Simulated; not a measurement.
## Charge state −1 of Ca_B in BP (F-43m)

One charge state (−1) of a substitutional impurity in BP (F-43m), run in a cell of 54 host atoms with 1 B taken out and 1 Ca put in.

Method: plane-wave PAW DFT, r2SCAN; relaxation and single points of a defect supercell at fixed charge in a uniform background.

### Step 1. Starting point

The cell holds 54 atoms: 26 B, 27 P and 1 Ca. Cell: a = 9.623 Å, b = 9.623 Å, c = 9.623 Å, α = 60.0°, β = 60.0°, γ = 60.0°. It derives from BP (space group F-43m). Nearest the centre at fractional (0.667, 0.333, 0.667): Ca47 at 0.00 Å, P22 at 1.96 Å, P40 at 1.96 Å, P24 at 1.96 Å, P28 at 1.96 Å, B41 at 3.21 Å, B35 at 3.21 Å, B29 at 3.21 Å. The cell carries charge −1.

Screening for the image-charge correction: ε∞ = 9.31, ε0 = 9.42, computed on the host (DFPT, PBEsol, on the r2SCAN cell), and a cell off the functional's own equilibrium shifts the ionic part.

The cell's shortest repeat is 9.6 Å.

The total moment is held at 2 μB.

### Step 2. Relaxing the atoms, r2SCAN

Random displacements of about 0.05 Å break the site symmetry at the start, so that the relaxation can reach a distorted minimum if there is one. Forces are taken on a 2×2×2 shifted mesh. The cell holds 1 electron more than the neutral one, with a uniform background that keeps it neutral on the whole. The moment is locked at 2 μB to get this spin state; other moments, where tried, are runs of their own.

qm1_M2.relax/input.yaml

```yaml
crystal:
  lattice:
    - [0.0, 6.80455623, 6.80455623]
    - [6.80455623, 0.0, 6.80455623]
    - [6.80455623, 6.80455623, 0.0]
  atoms:
    - { symbol: B, position: [0.0, 0.0, 0.0] }
    - { symbol: P, position: [0.25, 0.25, 0.25] }
    - { symbol: B, position: [0.0, 0.0, 0.33333333] }
    - { symbol: P, position: [0.25, 0.25, 0.58333333] }
    - { symbol: B, position: [0.0, 0.0, 0.66666667] }
    - { symbol: P, position: [0.25, 0.25, 0.91666667] }
    - { symbol: B, position: [0.0, 0.33333333, 0.0] }
    - { symbol: P, position: [0.25, 0.58333333, 0.25] }
    - { symbol: B, position: [0.0, 0.33333333, 0.33333333] }
    - { symbol: P, position: [0.25, 0.58333333, 0.58333333] }
    - { symbol: B, position: [0.0, 0.33333333, 0.66666667] }
    - { symbol: P, position: [0.25, 0.58333333, 0.91666667] }
    - { symbol: B, position: [0.0, 0.66666667, 0.0] }
    - { symbol: P, position: [0.25, 0.91666667, 0.25] }
    - { symbol: B, position: [0.0, 0.66666667, 0.33333333] }
    - { symbol: P, position: [0.25, 0.91666667, 0.58333333] }
    - { symbol: B, position: [0.0, 0.66666667, 0.66666667] }
    - { symbol: P, position: [0.25, 0.91666667, 0.91666667] }
    - { symbol: B, position: [0.33333333, 0.0, 0.0] }
    - { symbol: P, position: [0.58333333, 0.25, 0.25] }
    - { symbol: B, position: [0.33333333, 0.0, 0.33333333] }
    - { symbol: P, position: [0.58333333, 0.25, 0.58333333] }
    - { symbol: B, position: [0.33333333, 0.0, 0.66666667] }
    - { symbol: P, position: [0.58333333, 0.25, 0.91666667] }
    - { symbol: B, position: [0.33333333, 0.33333333, 0.0] }
    - { symbol: P, position: [0.58333333, 0.58333333, 0.25] }
    - { symbol: B, position: [0.33333333, 0.33333333, 0.33333333] }
    - { symbol: P, position: [0.58333333, 0.58333333, 0.58333333] }
    - { symbol: B, position: [0.33333333, 0.33333333, 0.66666667] }
    - { symbol: P, position: [0.58333333, 0.58333333, 0.91666667] }
    - { symbol: B, position: [0.33333333, 0.66666667, 0.0] }
    - { symbol: P, position: [0.58333333, 0.91666667, 0.25] }
    - { symbol: B, position: [0.33333333, 0.66666667, 0.33333333] }
    - { symbol: P, position: [0.58333333, 0.91666667, 0.58333333] }
    - { symbol: B, position: [0.33333333, 0.66666667, 0.66666667] }
    - { symbol: P, position: [0.58333333, 0.91666667, 0.91666667] }
    - { symbol: B, position: [0.66666667, 0.0, 0.0] }
    - { symbol: P, position: [0.91666667, 0.25, 0.25] }
    - { symbol: B, position: [0.66666667, 0.0, 0.33333333] }
    - { symbol: P, position: [0.91666667, 0.25, 0.58333333] }
    - { symbol: B, position: [0.66666667, 0.0, 0.66666667] }
    - { symbol: P, position: [0.91666667, 0.25, 0.91666667] }
    - { symbol: B, position: [0.66666667, 0.33333333, 0.0] }
    - { symbol: P, position: [0.91666667, 0.58333333, 0.25] }
    - { symbol: B, position: [0.66666667, 0.33333333, 0.33333333] }
    - { symbol: P, position: [0.91666667, 0.58333333, 0.58333333] }
    - { symbol: Ca, position: [0.66666667, 0.33333333, 0.66666667] }
    - { symbol: P, position: [0.91666667, 0.58333333, 0.91666667] }
    - { symbol: B, position: [0.66666667, 0.66666667, 0.0] }
    - { symbol: P, position: [0.91666667, 0.91666667, 0.25] }
    - { symbol: B, position: [0.66666667, 0.66666667, 0.33333333] }
    - { symbol: P, position: [0.91666667, 0.91666667, 0.58333333] }
    - { symbol: B, position: [0.66666667, 0.66666667, 0.66666667] }
    - { symbol: P, position: [0.91666667, 0.91666667, 0.91666667] }
  host:
    repeats: [3, 3, 3]
    atoms:
      - { symbol: B, position: [0.0, 0.0, 0.0] }
      - { symbol: P, position: [0.75, 0.75, 0.75] }
total_charge: -1
basis:
  ecutwfc: 500
  xc_grid: 2
hamiltonian:
  xc: r2scan
  pseudopotentials: { kind: paw, paw: { folder: soft_1 } }
kpoints:
  mp_grid: { grid: [2, 2, 2], shift: [0.5, 0.5, 0.5] }
magnetization:
  spin_polarized: true
  initial_magnetization: 2
  spin_locking: { lock_magnetization: hard }
scf:
  occupations: { method: fixed }
  max_iter: 100
output:
  forces: true
  charged_corrections:
    epsilon: 9.31
    static_epsilon: 9.42
    defect_position: [0.666667, 0.333333, 0.666667]
relax:
  f_tol: 0.02
  max_steps: 80
  random_displacement: { amplitude: 0.05, seed: 8351 }
checkpoint:
  write: "../qm1_M2.relax.run"
  compress: false
  write_wavefunctions: true
  write_every: 100000
```

Launch:

```bash
> dft run input.yaml --threads 4 --pin off --max-ram 7536MiB --backend cpu --events-out ev --progress --plain --runs-dir out
```

Numbers of over 12 decimals in the logs are rounded to 6 here.

Output:

```text
[... repeated set-up lines and file paths are left out, and long positions are rounded to six places ...]
Warning: This run holds its total moment fixed (magnetization.spin_locking.lock_magnetization: hard) and mixes its density by anderson or broyden (scf.mixing.algorithm, typed or taken by auto). [...]
Engine: dft, aarch64-unknown-linux-gnu
Pseudopotentials: kind: paw
Pseudopotential: B, paw, valence charge 3, recommended cutoff 500 eV (meta_gga), soft_1/B.paw
Pseudopotential: P, paw, valence charge 5, recommended cutoff 500 eV (meta_gga), soft_1/P.paw
Pseudopotential: Ca, paw, valence charge 10, recommended cutoff 500 eV (meta_gga), soft_1/Ca.paw
Functional definition: r2SCAN
  parameter k0 = 0.174
  parameter k1 = 0.065
  parameter a1 = 4.9479
  exchange = r2scan_x(k0 = k0, k1 = k1, a1 = a1)
  correlation = r2scan_c
Crystal: 54 atoms, lattice volume = 630.129 Å³
Basis set: ecut = 500 eV, 16049 PW (Γ), exchange–correlation on 144×144×144 points (8 copies of the dense FFT grid, shifted against one another)
Bands: 167, of which v1, the nominal top of the filled ones, is band 112 counted from 1 (111 counted from 0)
Symmetry: 1 space group operations
k-points: 4 of 8 (time reversal used)
Non-local potential: B, projectors of the file, l = 0: 2, l = 1: 2, l = 2: 1
Non-local potential: P, projectors of the file, l = 0: 2, l = 1: 2, l = 2: 1
Non-local potential: Ca, projectors of the file, l = 0: 3, l = 1: 2, l = 2: 2
PAW form: soft (Blöchl's): semilocal exchange-correlation on the pseudo side does not see the compensation charge
PAW frozen core: B, regenerated for the run's functional (the file was generated under x = pbe(κ = 0.804, μ = 0.219515), c = pbe(β = 0.066725))
PAW frozen core: P, regenerated for the run's functional (the file was generated under x = pbe(κ = 0.804, μ = 0.219515), c = pbe(β = 0.066725))
PAW frozen core: Ca, regenerated for the run's functional (the file was generated under x = pbe(κ = 0.804, μ = 0.219515), c = pbe(β = 0.066725))
PAW one-centre angular grid: B, 302 points (default); XC on 223 of its mesh's 2233 points in the sphere
PAW one-centre angular grid: P, 302 points (default); XC on 160 Gauss nodes
PAW one-centre angular grid: Ca, 302 points (default); XC on 160 Gauss nodes
Initial density: superposition of atomic densities (chi_scale 0.1, normalization cell, long waves kept (reshape's long-wave potential 0.13 eV rms))
Starting moments: Σ|m| = 2 μB on 54 of 54 sites
Initial wavefunctions: pseudopotential atomic-orbital guess
Functional: x = r2scan, c = r2scan; τ floored in thin density (d = 2e-4 eV/Å³)
SCF iter   1: F=—  HF=-26411.074492 eV  |F-HF|=—  |Δ(HF+E_count)|=         —  Δρ=5.48e-2 (↑5.48e-2 ↓5.22e-2)  dr2=2.04e2  dr2_τ=2.24e0  dr2_m=2.23e-2  M=2.000 μB ∫|m|=2.000 μB  β_m=1.20  ethr=3.10e-3  ⟨swp⟩=7.0  Hψ=5974  notcnv=0  defer=412
preconditioner: auto → Resta (q_TF=auto, 2.296 Å⁻¹)  ε∞=4.6  [insulator: Δε(μ)=0.023 eV  Ē_g=11.538 eV  n_scr=136 (ndim 8)  ℏωp=21.7 eV  f_vac=0.000  ε∞_Penn≈4.6]
spin=Collinear: Resta preconditioning applied to the charge; magnetization (m = ρ↑ − ρ↓) channel mixes plain (no charge-response kernel on spin).
SCF iter   2: F=—  HF=-26388.230418 eV  |F-HF|=—  |Δ(HF+E_count)|=    2.28e1  Δρ=3.02e-2 (↑2.97e-2 ↓3.02e-2)  dr2=2.31e1  dr2_τ=6.63e-1  dr2_m=7.26e-2  M=2.000 μB ∫|m|=2.040 μB  β_m=1.20  ethr=3.10e-3  ⟨swp⟩=5.5  Hψ=2818  notcnv=0  defer=422  κ⁻¹=1.0e0(r=1)
SCF iter   3: F=—  HF=-26387.194452 eV  |F-HF|=—  |Δ(HF+E_count)|=    1.04e0  Δρ=2.07e-2 (↑2.05e-2 ↓2.07e-2)  dr2=1.05e1  dr2_τ=2.90e-2  dr2_m=2.42e-3  M=2.000 μB ∫|m|=2.041 μB  β_m=1.20  ethr=3.10e-3  ⟨swp⟩=3.2  Hψ=2129  notcnv=0  defer=415  κ⁻¹=2.2e-2(r=2)
SCF iter   4: F=—  HF=-26385.855837 eV  |F-HF|=—  |Δ(HF+E_count)|=    1.34e0  Δρ=7.08e-3 (↑7.08e-3 ↓7.02e-3)  dr2=1.19e0  dr2_τ=5.13e-3  dr2_m=3.74e-3  M=2.000 μB ∫|m|=2.089 μB  β_m=1.20  ethr=3.10e-3  ⟨swp⟩=4.1  Hψ=2300  notcnv=0  defer=411  κ⁻¹=3.6e-3(r=3)
SCF iter   5: F=—  HF=-26385.852266 eV  |F-HF|=—  |Δ(HF+E_count)|=   3.57e-3  Δρ=3.36e-3 (↑3.32e-3 ↓3.36e-3)  dr2=3.13e-1  dr2_τ=8.37e-4  dr2_m=2.26e-4  M=2.000 μB ∫|m|=2.060 μB  β_m=1.20  ethr=5.31e-4  ⟨swp⟩=2.8  Hψ=1651  notcnv=0  defer=423  κ⁻¹=5.1e-4(r=4)
SCF iter   6: F=—  HF=-26385.845854 eV  |F-HF|=—  |Δ(HF+E_count)|=   6.41e-3  Δρ=9.58e-4 (↑8.49e-4 ↓9.58e-4)  dr2=1.78e-2  dr2_τ=3.28e-4  dr2_m=8.51e-4  M=2.000 μB ∫|m|=2.038 μB  β_m=1.20  ethr=1.40e-4  ⟨swp⟩=3.8  Hψ=2099  notcnv=0  defer=424  κ⁻¹=4.0e-5(r=5)
SCF iter   7: F=—  HF=-26385.850962 eV  |F-HF|=—  |Δ(HF+E_count)|=   5.11e-3  Δρ=6.31e-4 (↑5.80e-4 ↓6.31e-4)  dr2=7.63e-3  dr2_τ=1.05e-4  dr2_m=7.94e-5  M=2.000 μB ∫|m|=2.042 μB  β_m=1.20  ethr=7.96e-6  ⟨swp⟩=4.0  Hψ=1904  notcnv=0  defer=424  κ⁻¹=1.3e-5(r=6)
SCF iter   8: F=—  HF=-26385.852496 eV  |F-HF|=—  |Δ(HF+E_count)|=   1.53e-3  Δρ=3.07e-4 (↑3.07e-4 ↓2.64e-4)  dr2=1.17e-3  dr2_τ=2.67e-5  dr2_m=3.30e-5  M=2.000 μB ∫|m|=2.043 μB  β_m=1.20  ethr=3.40e-6  ⟨swp⟩=3.4  Hψ=2280  notcnv=0  defer=424  κ⁻¹=5.7e-6(r=7)
SCF iter   9: F=—  HF=-26385.853111 eV  |F-HF|=—  |Δ(HF+E_count)|=   6.15e-4  Δρ=1.73e-4 (↑1.48e-4 ↓1.73e-4)  dr2=4.92e-4  dr2_τ=7.66e-6  dr2_m=3.23e-5  M=2.000 μB ∫|m|=2.042 μB  β_m=1.20  ethr=5.20e-7  ⟨swp⟩=2.6  Hψ=1857  notcnv=0  defer=424  κ⁻¹=9.2e-7(r=8)
SCF iter  10: F=—  HF=-26385.853222 eV  |F-HF|=—  |Δ(HF+E_count)|=   1.11e-4  Δρ=1.47e-4 (↑1.25e-4 ↓1.47e-4)  dr2=3.42e-4  dr2_τ=4.75e-6  dr2_m=1.08e-5  M=2.000 μB ∫|m|=2.042 μB  β_m=1.20  ethr=2.19e-7  ⟨swp⟩=2.8  Hψ=1870  notcnv=0  defer=424  κ⁻¹=2.4e-6(r=8)
SCF iter  11: F=—  HF=-26385.853315 eV  |F-HF|=—  |Δ(HF+E_count)|=   9.32e-5  Δρ=7.38e-5 (↑7.38e-5 ↓6.77e-5)  dr2=6.21e-5  dr2_τ=1.56e-6  dr2_m=1.93e-6  M=2.000 μB ∫|m|=2.043 μB  β_m=1.20  ethr=1.53e-7  ⟨swp⟩=3.5  Hψ=1931  notcnv=0  defer=424  κ⁻¹=1.1e-6(r=8)
SCF iter  12: F=—  HF=-26385.853357 eV  |F-HF|=—  |Δ(HF+E_count)|=   4.15e-5  Δρ=2.14e-5 (↑1.97e-5 ↓2.14e-5)  dr2=8.27e-6  dr2_τ=1.40e-7  dr2_m=8.53e-7  M=2.000 μB ∫|m|=2.043 μB  β_m=1.20  ethr=4.46e-9  ⟨swp⟩=3.2  Hψ=4501  notcnv=0  κ⁻¹=8.1e-6(r=8)
SCF iter  13: F=—  HF=-26385.853361 eV  |F-HF|=—  |Δ(HF+E_count)|=   4.35e-6  Δρ=9.36e-6 (↑7.80e-6 ↓9.36e-6)  dr2=2.00e-6  dr2_τ=2.47e-8  dr2_m=8.35e-8  M=2.000 μB ∫|m|=2.043 μB  β_m=1.20  ethr=3.69e-9  ⟨swp⟩=5.5  Hψ=3727  notcnv=0  κ⁻¹=3.2e-6(r=8)
SCF iter  14: F=-26385.853361 eV  HF=-26385.853361 eV  |F-HF|=1.30e-7  |Δ(HF+E_count)|=   5.23e-8  Δρ=3.28e-6 (↑3.23e-6 ↓3.28e-6)  dr2=1.92e-7  dr2_τ=1.04e-8  dr2_m=1.19e-8  M=2.000 μB ∫|m|=2.043 μB  ethr=8.91e-10  ⟨swp⟩=4.5  Hψ=3242  notcnv=0
SCF 1 converged in 14 iterations: F = -26385.853361 eV  dr2 = 1.92e-7
[...]
relax step  11: F+E_penalty+E_count = -26398.02637872 eV  Δ(F+E_penalty+E_count) = -1.625e-4 eV  max|allowed force component| = 2.102e-2 eV/Å  Δτ_max = 0.0038 Å  (8 SCF iters, accepted)
SCF iter   1: F=—  HF=-26398.026719 eV  |F-HF|=—  |Δ(HF+E_count)|=         —  Δρ=5.30e-5 (↑5.30e-5 ↓5.24e-5)  dr2=6.16e-5  dr2_τ=9.87e-6  dr2_m=3.42e-7  M=2.000 μB ∫|m|=2.039 μB  β_m=1.20  ethr=3.04e-7  ⟨swp⟩=5.0  Hψ=2652  notcnv=0  defer=424
SCF iter   2: F=—  HF=-26398.026509 eV  |F-HF|=—  |Δ(HF+E_count)|=   2.10e-4  Δρ=3.87e-5 (↑3.84e-5 ↓3.87e-5)  dr2=2.90e-5  dr2_τ=6.02e-8  dr2_m=3.56e-8  M=2.000 μB ∫|m|=2.039 μB  β_m=1.20  ethr=2.75e-8  ⟨swp⟩=2.9  Hψ=2286  notcnv=0  defer=423  κ⁻¹=1.0e0(r=1)
SCF iter   3: F=—  HF=-26398.026506 eV  |F-HF|=—  |Δ(HF+E_count)|=   2.65e-6  Δρ=1.95e-5 (↑1.95e-5 ↓1.95e-5)  dr2=6.34e-6  dr2_τ=1.54e-8  dr2_m=3.13e-9  M=2.000 μB ∫|m|=2.040 μB  β_m=1.20  ethr=1.29e-8  ⟨swp⟩=2.8  Hψ=1669  notcnv=0  defer=423  κ⁻¹=2.0e-1(r=2)
SCF iter   4: F=—  HF=-26398.026506 eV  |F-HF|=—  |Δ(HF+E_count)|=   8.29e-8  Δρ=6.83e-6 (↑6.83e-6 ↓6.45e-6)  dr2=9.41e-7  dr2_τ=1.75e-9  dr2_m=2.43e-9  M=2.000 μB ∫|m|=2.040 μB  β_m=1.20  ethr=2.83e-9  ⟨swp⟩=2.5  Hψ=1706  notcnv=0  defer=423  κ⁻¹=1.1e-2(r=3)
SCF iter   5: F=—  HF=-26398.026506 eV  |F-HF|=—  |Δ(HF+E_count)|=   9.02e-8  Δρ=1.78e-6 (↑1.73e-6 ↓1.78e-6)  dr2=5.88e-8  dr2_τ=2.00e-10  dr2_m=9.06e-10  M=2.000 μB ∫|m|=2.040 μB  β_m=1.20  ethr=4.46e-11  ⟨swp⟩=3.1  Hψ=4635  notcnv=0  κ⁻¹=4.4e-4(r=4)
SCF iter   6: F=-26398.026506 eV  HF=-26398.026506 eV  |F-HF|=2.99e-9  |Δ(HF+E_count)|=   1.50e-8  Δρ=9.34e-7 (↑9.21e-7 ↓9.34e-7)  dr2=1.72e-8  dr2_τ=7.55e-11  dr2_m=1.96e-10  M=2.000 μB ∫|m|=2.040 μB  ethr=2.63e-11  ⟨swp⟩=4.1  Hψ=3178  notcnv=0
SCF 12 converged in 6 iterations: F = -26398.026506 eV  dr2 = 1.72e-8
relax step  12: F+E_penalty+E_count = -26398.02650596 eV  Δ(F+E_penalty+E_count) = -1.272e-4 eV  max|allowed force component| = 4.279e-3 eV/Å  Δτ_max = 0.0024 Å  (6 SCF iters, accepted)
NSCF: frozen V_eff on 4 k-points
the band table was solved once a step of the walk had ended and its energy, with any forces and stress, was formed, with the checks that follow a solve (7967 applications of the Hamiltonian). They found nothing against the state; [...]
iter 1 solved again at ethr=7.67e-12 eV; its pass at ethr=3.10e-3 eV (dr2=1.72e-8 eV) is discarded
SCF iter   1: F=—  HF=-26398.026506 eV  |F-HF|=—  |Δ(HF+E_count)|=         —  Δρ=9.34e-7 (↑9.21e-7 ↓9.34e-7)  dr2=1.72e-8  dr2_τ=7.55e-11  dr2_m=1.96e-10  M=2.000 μB ∫|m|=2.040 μB  β_m=1.20  ethr=7.67e-12  ⟨swp⟩=1.0  Hψ=3736  notcnv=0
SCF iter   2: F=-26398.026506 eV  HF=-26398.026506 eV  |F-HF|=2.38e-9  |Δ(HF+E_count)|=   2.51e-9  Δρ=6.95e-7 (↑6.85e-7 ↓6.95e-7)  dr2=9.42e-9  dr2_τ=2.94e-11  dr2_m=8.18e-12  M=2.000 μB ∫|m|=2.040 μB  ethr=7.67e-12  ⟨swp⟩=2.8  Hψ=2278  notcnv=0
SCF 13 converged in 2 iterations: F = -26398.026506 eV  dr2 = 9.42e-9
NSCF: frozen V_eff on 4 k-points
the band table was solved once a step of the walk had ended and its energy, with any forces and stress, was formed, with the checks that follow a solve (4917 applications of the Hamiltonian). They found nothing against the state; [...]
SCF converged after 2 iterations
Stability not checked: this state was not tested for a lower state beside it, because the mixer in use, unlike msr1, does not test its closes by its own steps (another_mixer; see scf.mixing.algorithm and scf.lower_state_search)
Magnetization: 2.0000 μB (113.0000 up, 111.0000 down)
Absolute magnetization: 2.0411 μB (∫|ρ↑−ρ↓|, with the PAW one-centre terms)
Spin contamination: 0.0063 ħ² per cell (⟨S²⟩ above its minimum at these occupations)
Per-site moments (μB) at R_I (Å): [(0.00368043, 0.804522), (0.024574, 0.815873), (0.00699188, 0.809207), [... 51 left out ...]
Free energy (F): -26398.026506 eV
Harris-Foulkes:  -26398.026506 eV  (|F-HF|=2.38e-9)
Internal energy: -26398.026506 eV  (E = F + TS)
E sigma→0 (E₀):  -26398.026506 eV
Fermi energy:    10.765459 (↑ 11.367493, ↓ 9.875787) eV
--- Per-component energies (eV) ---
  E_band       = 452.895100
  E_kinetic    = 3515.172108
  E_local      = -2337.565367  (includes V_loc(G=0)·N_el)
  E_nonlocal   = 1139.165730
  E_hartree    = 725.006663
  E_xc         = -2856.988959
  E_vxc        = -3111.876814  (∫ρ·V_xc dr)
  E_paw        = -18226.147676  (= ΣΔE_a)
  E_vpaw       = -346.001608  (= ΣTr[D̂ρ^β])
  E_aug_tail   = 0.000003  (compensation charges beyond the density's cutoff)
  E_vtau       = 143.987684  (kinetic-family band-sum trace: ∫τ·v_τ [+ j·A + Jᵃ·Aᵃ] dr)
  E_ewald      = -8353.516105
  E_core_change = -3.152904  (= ΣΔE_core)
  E_smearing   = -0.000000  (= −TS)
  E_closure    = -0.000000  (closes the sum)
  E_deformation_potential = -16.719529  (in the stress; not in F)
  Σ components = -26398.026506   (vs F -26398.026506, Δ=0.00e0)
--- Forces (eV/Å), atoms counted from 1 ---
  atom   1  B     -0.00019219    -0.00010590    -0.00018755
  atom   2  P     -0.00003257     0.00440310    -0.00017476
  [... 19 atoms left out ...]
  atom  22  P      0.00078920     0.00137217     0.00188733
  [... 1 atom left out ...]
  atom  24  P      0.00122837     0.00168292    -0.00170201
  atom  25  B     -0.00154194    -0.00296122     0.00150005
  [... 2 atoms left out ...]
  atom  28  P     -0.00126850    -0.00110208    -0.00065594
  atom  29  B      0.00026753     0.00038912     0.00026088
  [... 5 atoms left out ...]
  atom  35  B     -0.00044960     0.00052721    -0.00036649
  [... 4 atoms left out ...]
  atom  40  P     -0.00165691     0.00026836     0.00031492
  atom  41  B      0.00015758    -0.00041293     0.00008763
  [... 3 atoms left out ...]
  atom  45  B      0.00037450     0.00042064     0.00019545
  [... 1 atom left out ...]
  atom  47  Ca     0.00012749    -0.00315719     0.00069776
  [... 7 atoms left out ...]
  max |Σ_I F_I| component: 5.60e-3 eV/Å
--- Charged-cell corrections in eV (Makov–Payne, q = -1.000 e, ε = 9.420) ---
  F (periodic)     = -26398.026506  (uncorrected; the corrections below are reported, never added to it)
  E_corr1          = +0.257494  (monopole, q²α_M/2εL)
  F Makov-Payne    = -26397.769012  (F + E_corr1; no measured alignment; for a localised charge, not one spread in a band: unchecked)
  no potential alignment in this run, which stands beside a crystal: run the host's input off dft write-host-input, and read the two finished runs by dft place-levels (neither reads a slab, a wire or a sheet, whose cell leaves a vacuum)
--- Band table (eV; the first three rows and the last of 8) ---
  k-point 0 ↑: bands = ["-31.4828", "-12.1394", "-11.8643", "-11.7856", [... 159 left out ...] "15.8921", "16.1440", "16.4740", "16.6587"]
  k-point 1 ↑: bands = ["-31.4828", "-12.1396", "-11.8644", "-11.7856", [... 159 left out ...] "15.8522", "15.8802", "15.9544", "16.0395"]
  [... further k-points left out ...]
--- Relaxed structure (12 steps of the walk, 12 accepted, 0 SCFs on fresh bases) ---
  F+E_penalty+E_count = -26398.02650596 eV   max|allowed force component| = 4.279e-3 eV/Å
  atoms:
    - { symbol: B, position: [-0.002187, 0.001067, -0.001754] }
    - { symbol: P, position: [0.246859, 0.251785, 0.247344] }
    [... 19 atoms left out ...]
    - { symbol: P, position: [0.581233, 0.248796, 0.581669] }
    [... 1 atom left out ...]
    - { symbol: P, position: [0.536051, 0.223060, 1.015152] }
    - { symbol: B, position: [0.318380, 0.342504, -0.004044] }
    [... 2 atoms left out ...]
    - { symbol: P, position: [0.572976, 0.602775, 0.573426] }
    - { symbol: B, position: [0.334836, 0.334470, 0.663687] }
    [... 5 atoms left out ...]
    - { symbol: B, position: [0.329324, 0.669235, 0.663591] }
    [... 4 atoms left out ...]
    - { symbol: P, position: [1.014976, 0.222964, 0.536430] }
    - { symbol: B, position: [0.662729, 0.002022, 0.663161] }
    [... 3 atoms left out ...]
    - { symbol: B, position: [0.663236, 0.334468, 0.335262] }
    [... 1 atom left out ...]
    - { symbol: Ca, position: [0.721358, 0.294802, 0.721578] }
    [... 7 atoms left out ...]
```

Wall time 14 min (4 threads of Arm Neoverse V1, shared host); peak memory 3.6 GiB.

(Part 1 of 2 ends here.)

[Logs are printed without paths, hosts, clocks, repeated set-up lines and the standing remarks that a program may print on its own settings, such as how far it seeks lower states.]

[Hosts, paths, dates, database ids (printed as entryN), source tags and the programs' standing remarks are cut or masked in the printed files.]

[A defect's name tells the site on which it was built; relaxed atoms can leave that site.]

[For some hosts the program warned that the k-mesh of the response run may be too coarse for force constants and the static dielectric constant; such warnings are not shown here.]
